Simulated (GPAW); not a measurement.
# LiF (Griceite): what the settings do to the optical spectrum

How far do the settings move the optical read-outs of LiF (Griceite)?

Calculated with GPAW 26.7.0; DFT, PBE, plane-wave PAW (GPAW data sets), scalar-relativistic, RPA, optical limit.

## 1. The starting structure

It takes space group Fm-3m (No. 225, cubic). The conventional cell has a = 4.028 Å, b = 4.028 Å, c = 4.028 Å, α = 90.00°, β = 90.00°, γ = 90.00°. F has 6 Li at 2.01 Å nearest. Nearest to Li lie 6 F at 2.01 Å. Farther neighbours and most contacts between anions are not listed.

Coordinates:

```xyz
2
Lattice="0.0000 2.0140 2.0140 2.0140 0.0000 2.0140 2.0140 2.0140 0.0000" Properties=species:S:1:pos:R:3 pbc="T T T"
F     2.0140    2.0140    2.0140
Li    0.0000    0.0000    0.0000
```

## 2. Bands for the response

At the fixed density, many empty bands are solved on the mesh of the response, since the spectrum sums over them.

This step: DFT, PBE, plane-wave PAW (GPAW data sets), scalar-relativistic, bands at fixed density (GPAW 26.7.0).

The input, nscf.py:

```python
from ase.dft.bandgap import bandgap
from gpaw import GPAW, FermiDirac

calc = GPAW('gs.gpw').fixed_density(kpts={'size': (17, 17, 17), 'gamma': True}, nbands=23, convergence={'bands': 17},
                                    occupations=FermiDirac(0.001), txt='nscf.txt')
print('gap (eV)', bandgap(calc, output=None)[0])
print('direct gap (eV)', bandgap(calc, direct=True, output=None)[0])
print('top band over the Fermi level (eV)', min(calc.get_eigenvalues(kpt=k)[16] for k in range(len(calc.get_ibz_k_points()))) - calc.get_fermi_level())
calc.write('full.gpw', mode='all')
```

Launch:

```bash
OMP_NUM_THREADS=1 python nscf.py
```

Numbers of over 12 decimals in the logs are rounded to 6 here.

Output:

```text
Diagonalizing LCAO Hamiltonian
Converting LCAO to pw mode
convergence criteria:
- Maximum integral of absolute [eigenst]ate change: 4e-08 eV^2 / valence electron
maximum number of iterations: 150

SCF iterations
|iter     |      energy | eigst |  dens |
|iter:   1||             | +3.20 |       |
|iter:   2||             | +1.48 |       |
|iter:   3||             | -1.00 |       |
|iter:   4||             | -2.71 |       |
|iter:   5||             | -4.67 |       |
|iter:   6||             | -6.07 |       |
|iter:   7||             | -7.41c|       |
SCF steps: 7
  __  _  _
 | _ |_)|_||  |
 |__||  | ||/\| - 26.7.0

Versions:
  Python: 3.12.14
  ASE:    3.29.0
  Numpy:  2.5.5
  Scipy:  1.18.1
  Libxc:  7.0.0

Input parameters:
  mode=PW(ecut=550.0),
  convergence={'bands': 17},
  gpts=array([16, 16, 16]),
  kpts=MonkhorstPack(size=(17, 17, 17), gamma=True),
  maxiter=150,
  nbands=23,
  occupations=Occupations(name='fermi-dirac', width=0.001, fixmagmom=False),
  parallel={},
  xc=XC(name='PBE')

--- standard output ---
gap (eV) 9.065491
direct gap (eV) 9.069434
top band over the Fermi level (eV) 39.666154
```

It took 36 s on 1 thread of Arm Neoverse N1, shared host; peak memory 0.17 GiB.

This step gave:

- gap on the k-mesh: 9.065 eV
- direct gap on the mesh: 9.069 eV

## 3. Dielectric function, RPA

Transitions between filled and empty bands, summed over the zone, give the optical response, so mesh, band count and broadening shape it.

The induced potential is part of this response.

This step: DFT, PBE, plane-wave PAW (GPAW data sets), scalar-relativistic, RPA, optical limit (GPAW 26.7.0).

The input, df.py:

```python
from gpaw.response.df import DielectricFunction

df = DielectricFunction('full.gpw', frequencies={'type': 'nonlinear', 'domega0': 0.03, 'omega2': 8},
                        ecut=70,
                        eta=0.12,
                        nbands=17,
                        txt='df.txt')
for direction in ['x']:
    df.get_dielectric_function(xc='RPA', direction=direction, filename=f'df_{direction}.csv')
```

Launch:

```bash
OMP_NUM_THREADS=1 python df.py
```

Output:

```text
Using integrator: PointIntegrator
NonLinearFrequencyDescriptor(from 0.000 to 72.254 eV, 509 points)
Nonperiodic BCs:  [False False False]
Using integrator: PointIntegrator
NonLinearFrequencyDescriptor(from 0.000 to 72.254 eV, 509 points)
Nonperiodic BCs:  [False False False]

Calculating chi0 body with:
    Ground state adapter containing:
    Number of spins: 1
    Number of kpoints: 4913
    Number of irreducible kpoints: 165
    Number of completely occupied states: 4
    Number of partially occupied states: 4

    Linear response parametrization:
    q_c: [0.0, 0.0, 0.0]
[...]
Calculating chi0 optical extensions with:
    Ground state adapter containing:
    Number of spins: 1
    Number of kpoints: 4913
    Number of irreducible kpoints: 165
    Number of completely occupied states: 4
    Number of partially occupied states: 4

    Linear response parametrization:
    Number of frequency points: 509
    Planewave cutoff: 70.0
    Number of bands: 17
    Number of planewaves: 15
    Broadening (eta): 0.12
Integrating chi0 head and wings.

Symmetries of q_c:
    Direct symmetries (Uq -> q): 48
    Indirect symmetries (TUq -> q): 0
In total 48 allowed symmetries.

165 groups of equivalent kpoints. 96.641563% reduction.

Integral kind: spectral function wings
```

Wall time 7.2 s (1 thread); peak memory 0.18 GiB.

This step gave:

```
electronic dielectric constant ε∞, mean over x, y and z (by symmetry where fewer were run) : 1.930
main peak of Im epsilon, first axis                                                        : 11.11 eV
```

Values under the direct gap are tails of Lorentzian lines. Im ε, E ∥ x against photon energy; read off at these points:

photon energy (eV), Im ε, E ∥ x and a bar:
```
    0.000       0.00 
    0.250       0.00 
    0.500       0.00 
    0.750       0.00 
    1.000       0.00 
    1.250       0.00 
    1.500       0.00 
    1.750       0.00 
    2.000       0.00 
    2.250       0.00 
    2.500       0.00 
    2.750       0.00 
    3.000       0.00 
    3.250       0.00 
    3.500       0.00 
    3.750       0.00 
    4.000       0.01 
    4.250       0.01 
    4.500       0.01 
    4.750       0.01 
    5.000       0.01 
    5.250       0.01 
    5.500       0.01 
    5.750       0.01 
    6.000       0.01 
    6.250       0.01 
    6.500       0.01 
    6.750       0.01 
    7.000       0.02 
    7.250       0.02 
    7.500       0.02 
    7.750       0.03 
    8.000       0.03 
    8.250       0.04 
    8.500       0.05 #
    8.750       0.07 #
    9.000       0.14 ##
    9.250       0.35 ####
    9.500       0.54 #######
    9.750       0.71 #########
   10.000       0.78 #########
   10.250       1.03 ############
   10.500       1.19 ##############
   10.750       1.46 #################
   11.000       2.26 ###########################
   11.103       2.51 ##############################
   11.250       2.30 ############################
   11.500       2.38 ############################
   11.556       2.40 #############################
   11.750       2.10 #########################
   12.000       2.03 ########################
   12.250       1.59 ###################
   12.500       1.75 #####################
   12.750       1.54 ##################
   13.000       1.30 ################
   13.250       1.17 ##############
   13.500       1.17 ##############
   13.750       1.09 #############
```

The Im ε, E ∥ x has its highest peak at 11.1 eV. 

## 4. Scissors of 0.25 eV

The gap is opened by hand; the transitions move up and the static response falls.

Changes to df.py since step 3:

```diff
@@ -6,2 +6,3 @@
                         nbands=17,
+                        eshift=0.25,
                         txt='df.txt')
```

Launch:

```bash
OMP_NUM_THREADS=1 python df.py
```

Output:

```text
Using integrator: PointIntegrator
NonLinearFrequencyDescriptor(from 0.000 to 72.254 eV, 509 points)
Nonperiodic BCs:  [False False False]
Using integrator: PointIntegrator
NonLinearFrequencyDescriptor(from 0.000 to 72.254 eV, 509 points)
Nonperiodic BCs:  [False False False]

Calculating chi0 body with:
    Ground state adapter containing:
    Number of spins: 1
    Number of kpoints: 4913
    Number of irreducible kpoints: 165
    Number of completely occupied states: 4
    Number of partially occupied states: 4

    Linear response parametrization:
    q_c: [0.0, 0.0, 0.0]
[...]
Calculating chi0 optical extensions with:
    Ground state adapter containing:
    Number of spins: 1
    Number of kpoints: 4913
    Number of irreducible kpoints: 165
    Number of completely occupied states: 4
    Number of partially occupied states: 4

    Linear response parametrization:
    Number of frequency points: 509
    Planewave cutoff: 70.0
    Number of bands: 17
    Number of planewaves: 15
    Broadening (eta): 0.12
Integrating chi0 head and wings.

Symmetries of q_c:
    Direct symmetries (Uq -> q): 48
    Indirect symmetries (TUq -> q): 0
In total 48 allowed symmetries.

165 groups of equivalent kpoints. 96.641563% reduction.

Integral kind: spectral function wings
```

Run time: 7.2 s. Hardware: 1 thread; peak memory 0.18 GiB.

Read-outs, printed or worked out from the files:

* electronic dielectric constant ε∞, mean over x, y and z (by symmetry where fewer were run): 1.916
* main peak of Im epsilon, first axis: 11.36 eV

The runs together. Im ε against photon energy; read off at these points:

```
photon energy (eV)  base run  scissors of 0.25 eV
              0.00         0                    0
              0.50    5.1e-4               4.8e-4
              1.00   0.00102               9.7e-4
              1.50   0.00156              0.00147
              2.00   0.00213              0.00201
              2.50   0.00274              0.00258
              3.00   0.00342              0.00321
              3.50   0.00418              0.00391
              4.00   0.00505              0.00471
              4.50   0.00607              0.00564
              5.00   0.00729              0.00675
              5.50   0.00880              0.00809
              6.00    0.0107              0.00978
              6.50    0.0133               0.0120
              7.00    0.0168               0.0149
              7.50    0.0220               0.0192
              8.00    0.0309               0.0259
              8.50    0.0496               0.0382
              9.00     0.143               0.0720
              9.50     0.544                0.353
             10.00     0.783                0.709
             10.50      1.19                 1.03
             11.00      2.26                 1.45
             11.10      2.50                 1.61
             11.33      2.16                 2.48
             11.50      2.38                 2.30
             12.00      2.03                 2.09
             12.50      1.75                 1.58
             13.00      1.30                 1.54
             13.50      1.17                 1.17
```

ε∞ goes from 1.93 to 1.92 and the main peak goes from 11.1 to 11.4 eV, at about the same cost with the bands' step included (this step alone took 7.2 s, against 7.2 s).

## 5. Scissors of 0.5 eV

A scissors shift moves all empty bands up rigidly, as a cheap stand-in for the quasiparticle correction.

Changes to df.py since step 4:

```diff
@@ -6,3 +6,3 @@
                         nbands=17,
-                        eshift=0.25,
+                        eshift=0.5,
                         txt='df.txt')
```

Launch:

```bash
OMP_NUM_THREADS=1 python df.py
```

Output:

```text
Using integrator: PointIntegrator
NonLinearFrequencyDescriptor(from 0.000 to 72.254 eV, 509 points)
Nonperiodic BCs:  [False False False]
Using integrator: PointIntegrator
NonLinearFrequencyDescriptor(from 0.000 to 72.254 eV, 509 points)
Nonperiodic BCs:  [False False False]

Calculating chi0 body with:
    Ground state adapter containing:
    Number of spins: 1
    Number of kpoints: 4913
    Number of irreducible kpoints: 165
    Number of completely occupied states: 4
    Number of partially occupied states: 4

    Linear response parametrization:
    q_c: [0.0, 0.0, 0.0]
[...]
Calculating chi0 optical extensions with:
    Ground state adapter containing:
    Number of spins: 1
    Number of kpoints: 4913
    Number of irreducible kpoints: 165
    Number of completely occupied states: 4
    Number of partially occupied states: 4

    Linear response parametrization:
    Number of frequency points: 509
    Planewave cutoff: 70.0
    Number of bands: 17
    Number of planewaves: 15
    Broadening (eta): 0.12
Integrating chi0 head and wings.

Symmetries of q_c:
    Direct symmetries (Uq -> q): 48
    Indirect symmetries (TUq -> q): 0
In total 48 allowed symmetries.

165 groups of equivalent kpoints. 96.641563% reduction.

Integral kind: spectral function wings
```

Elapsed: 7.1 s, on 1 thread; peak memory 0.18 GiB.

This step gave:

| Property | Result |
| --- | --- |
| electronic dielectric constant ε∞, mean over x, y and z (by symmetry where fewer were run) | 1.902 |
| main peak of Im epsilon, first axis | 11.61 eV |

The runs together. Im ε against photon energy; read off at these points:

| photon energy (eV) | base run | scissors of 0.5 eV |
| --- | --- | --- |
| 0.000 | 0 | 0 |
| 0.250 | 2.5e-4 | 2.3e-4 |
| 0.500 | 5.1e-4 | 4.5e-4 |
| 0.750 | 7.6e-4 | 6.8e-4 |
| 1.000 | 0.00102 | 9.1e-4 |
| 1.250 | 0.00129 | 0.00115 |
| 1.500 | 0.00156 | 0.00139 |
| 1.750 | 0.00184 | 0.00164 |
| 2.000 | 0.00213 | 0.00189 |
| 2.250 | 0.00243 | 0.00216 |
| 2.500 | 0.00274 | 0.00243 |
| 2.750 | 0.00307 | 0.00272 |
| 3.000 | 0.00342 | 0.00302 |
| 3.250 | 0.00379 | 0.00334 |
| 3.500 | 0.00418 | 0.00367 |
| 3.750 | 0.00460 | 0.00403 |
| 4.000 | 0.00505 | 0.00441 |
| 4.250 | 0.00554 | 0.00482 |
| 4.500 | 0.00607 | 0.00526 |
| 4.750 | 0.00665 | 0.00574 |
| 5.000 | 0.00729 | 0.00626 |
| 5.250 | 0.00800 | 0.00684 |
| 5.500 | 0.00880 | 0.00747 |
| 5.750 | 0.00970 | 0.00818 |
| 6.000 | 0.0107 | 0.00897 |
| 6.250 | 0.0119 | 0.00986 |
| 6.500 | 0.0133 | 0.0109 |
| 6.750 | 0.0149 | 0.0120 |
| 7.000 | 0.0168 | 0.0134 |
| 7.250 | 0.0191 | 0.0150 |
| 7.500 | 0.0220 | 0.0169 |
| 7.750 | 0.0258 | 0.0193 |
| 8.000 | 0.0309 | 0.0222 |
| 8.250 | 0.0381 | 0.0259 |
| 8.500 | 0.0496 | 0.0310 |
| 8.750 | 0.0719 | 0.0382 |
| 9.000 | 0.143 | 0.0497 |
| 9.250 | 0.352 | 0.0720 |
| 9.500 | 0.544 | 0.143 |
| 9.750 | 0.712 | 0.357 |
| 10.000 | 0.783 | 0.543 |
| 10.250 | 1.03 | 0.705 |
| 10.500 | 1.19 | 0.783 |
| 10.750 | 1.46 | 1.03 |
| 11.000 | 2.26 | 1.20 |
| 11.103 | 2.51 | 1.38 |
| 11.250 | 2.30 | 1.44 |
| 11.500 | 2.38 | 2.25 |
| 11.556 | 2.40 | 2.45 |
| 11.633 | 2.31 | 2.49 |
| 11.750 | 2.10 | 2.29 |
| 12.000 | 2.03 | 2.38 |
| 12.250 | 1.59 | 2.09 |
| 12.500 | 1.75 | 2.03 |
| 12.750 | 1.54 | 1.58 |
| 13.000 | 1.30 | 1.74 |
| 13.250 | 1.17 | 1.55 |
| 13.500 | 1.17 | 1.30 |
| 13.750 | 1.09 | 1.17 |

ε∞ goes from 1.93 to 1.90 and the main peak goes from 11.1 to 11.6 eV, at about the same cost with the bands' step included (this step alone took 7.1 s, against 7.2 s).

## 6. Scissors of 0.75 eV

Changes to df.py since step 5:

```diff
@@ -6,3 +6,3 @@
                         nbands=17,
-                        eshift=0.5,
+                        eshift=0.75,
                         txt='df.txt')
```

Launch:

```bash
OMP_NUM_THREADS=1 python df.py
```

Output:

```text
Using integrator: PointIntegrator
NonLinearFrequencyDescriptor(from 0.000 to 72.254 eV, 509 points)
Nonperiodic BCs:  [False False False]
Using integrator: PointIntegrator
NonLinearFrequencyDescriptor(from 0.000 to 72.254 eV, 509 points)
Nonperiodic BCs:  [False False False]

Calculating chi0 body with:
    Ground state adapter containing:
    Number of spins: 1
    Number of kpoints: 4913
    Number of irreducible kpoints: 165
    Number of completely occupied states: 4
    Number of partially occupied states: 4

    Linear response parametrization:
    q_c: [0.0, 0.0, 0.0]
[...]
Calculating chi0 optical extensions with:
    Ground state adapter containing:
    Number of spins: 1
    Number of kpoints: 4913
    Number of irreducible kpoints: 165
    Number of completely occupied states: 4
    Number of partially occupied states: 4

    Linear response parametrization:
    Number of frequency points: 509
    Planewave cutoff: 70.0
    Number of bands: 17
    Number of planewaves: 15
    Broadening (eta): 0.12
Integrating chi0 head and wings.

Symmetries of q_c:
    Direct symmetries (Uq -> q): 48
    Indirect symmetries (TUq -> q): 0
In total 48 allowed symmetries.

165 groups of equivalent kpoints. 96.641563% reduction.

Integral kind: spectral function wings
```

Run time: 7.2 s. Hardware: 1 thread; peak memory 0.18 GiB.

This step gave:

| Quantity | Value |
| --- | --- |
| electronic dielectric constant ε∞, mean over x, y and z (by symmetry where fewer were run) | 1.889 |
| main peak of Im epsilon, first axis | 11.86 eV |

The runs together. Table of Im ε by photon energy; read off at these points:

```
photon energy (eV)  base run  scissors of 0.75 eV
              0.00         0                    0
              0.50    5.1e-4               4.3e-4
              1.00   0.00102               8.6e-4
              1.50   0.00156              0.00131
              2.00   0.00213              0.00179
              2.50   0.00274              0.00229
              3.00   0.00342              0.00284
              3.50   0.00418              0.00345
              4.00   0.00505              0.00413
              4.50   0.00607              0.00492
              5.00   0.00729              0.00583
              5.50   0.00880              0.00692
              6.00    0.0107              0.00826
              6.50    0.0133              0.00993
              7.00    0.0168               0.0121
              7.50    0.0220               0.0151
              8.00    0.0309               0.0193
              8.50    0.0496               0.0260
              9.00     0.143               0.0383
              9.50     0.544               0.0721
             10.00     0.783                0.352
             10.50      1.19                0.710
             11.00      2.26                 1.03
             11.10      2.50                 1.07
             11.50      2.38                 1.46
             11.87      1.96                 2.49
             12.00      2.03                 2.30
             12.50      1.75                 2.09
             13.00      1.30                 1.58
             13.50      1.17                 1.55
```

ε∞ goes from 1.93 to 1.89 and the main peak goes from 11.1 to 11.9 eV, at about the same cost with the bands' step included (this step alone took 7.2 s, against 7.2 s).

## 7. Scissors of 1 eV

Changes to df.py since step 6:

```diff
@@ -6,3 +6,3 @@
                         nbands=17,
-                        eshift=0.75,
+                        eshift=1,
                         txt='df.txt')
```

Launch:

```bash
OMP_NUM_THREADS=1 python df.py
```

Output:

```text
Using integrator: PointIntegrator
NonLinearFrequencyDescriptor(from 0.000 to 72.254 eV, 509 points)
Nonperiodic BCs:  [False False False]
Using integrator: PointIntegrator
NonLinearFrequencyDescriptor(from 0.000 to 72.254 eV, 509 points)
Nonperiodic BCs:  [False False False]

Calculating chi0 body with:
    Ground state adapter containing:
    Number of spins: 1
    Number of kpoints: 4913
    Number of irreducible kpoints: 165
    Number of completely occupied states: 4
    Number of partially occupied states: 4

    Linear response parametrization:
    q_c: [0.0, 0.0, 0.0]
[...]
Calculating chi0 optical extensions with:
    Ground state adapter containing:
    Number of spins: 1
    Number of kpoints: 4913
    Number of irreducible kpoints: 165
    Number of completely occupied states: 4
    Number of partially occupied states: 4

    Linear response parametrization:
    Number of frequency points: 509
    Planewave cutoff: 70.0
    Number of bands: 17
    Number of planewaves: 15
    Broadening (eta): 0.12
Integrating chi0 head and wings.

Symmetries of q_c:
    Direct symmetries (Uq -> q): 48
    Indirect symmetries (TUq -> q): 0
In total 48 allowed symmetries.

165 groups of equivalent kpoints. 96.641563% reduction.

Integral kind: spectral function wings
```

Wall time 7.1 s (1 thread); peak memory 0.17 GiB.

Numbers from this step:

```
electronic dielectric constant ε∞, mean over x, y and z (by symmetry where fewer were run) : 1.876
main peak of Im epsilon, first axis                                                        : 12.12 eV
```

(Continued in part 2 of 2.)

[Machine, clock and banner lines and Python warnings are left out of the logs.]

[Logs are printed without paths, hosts, clocks, repeated set-up lines and the standing remarks that a program may print on its own settings, such as how far it seeks lower states.]

[Hosts, paths, dates, database ids (printed as entryN), source tags and the programs' standing remarks are cut or masked in the printed files.]
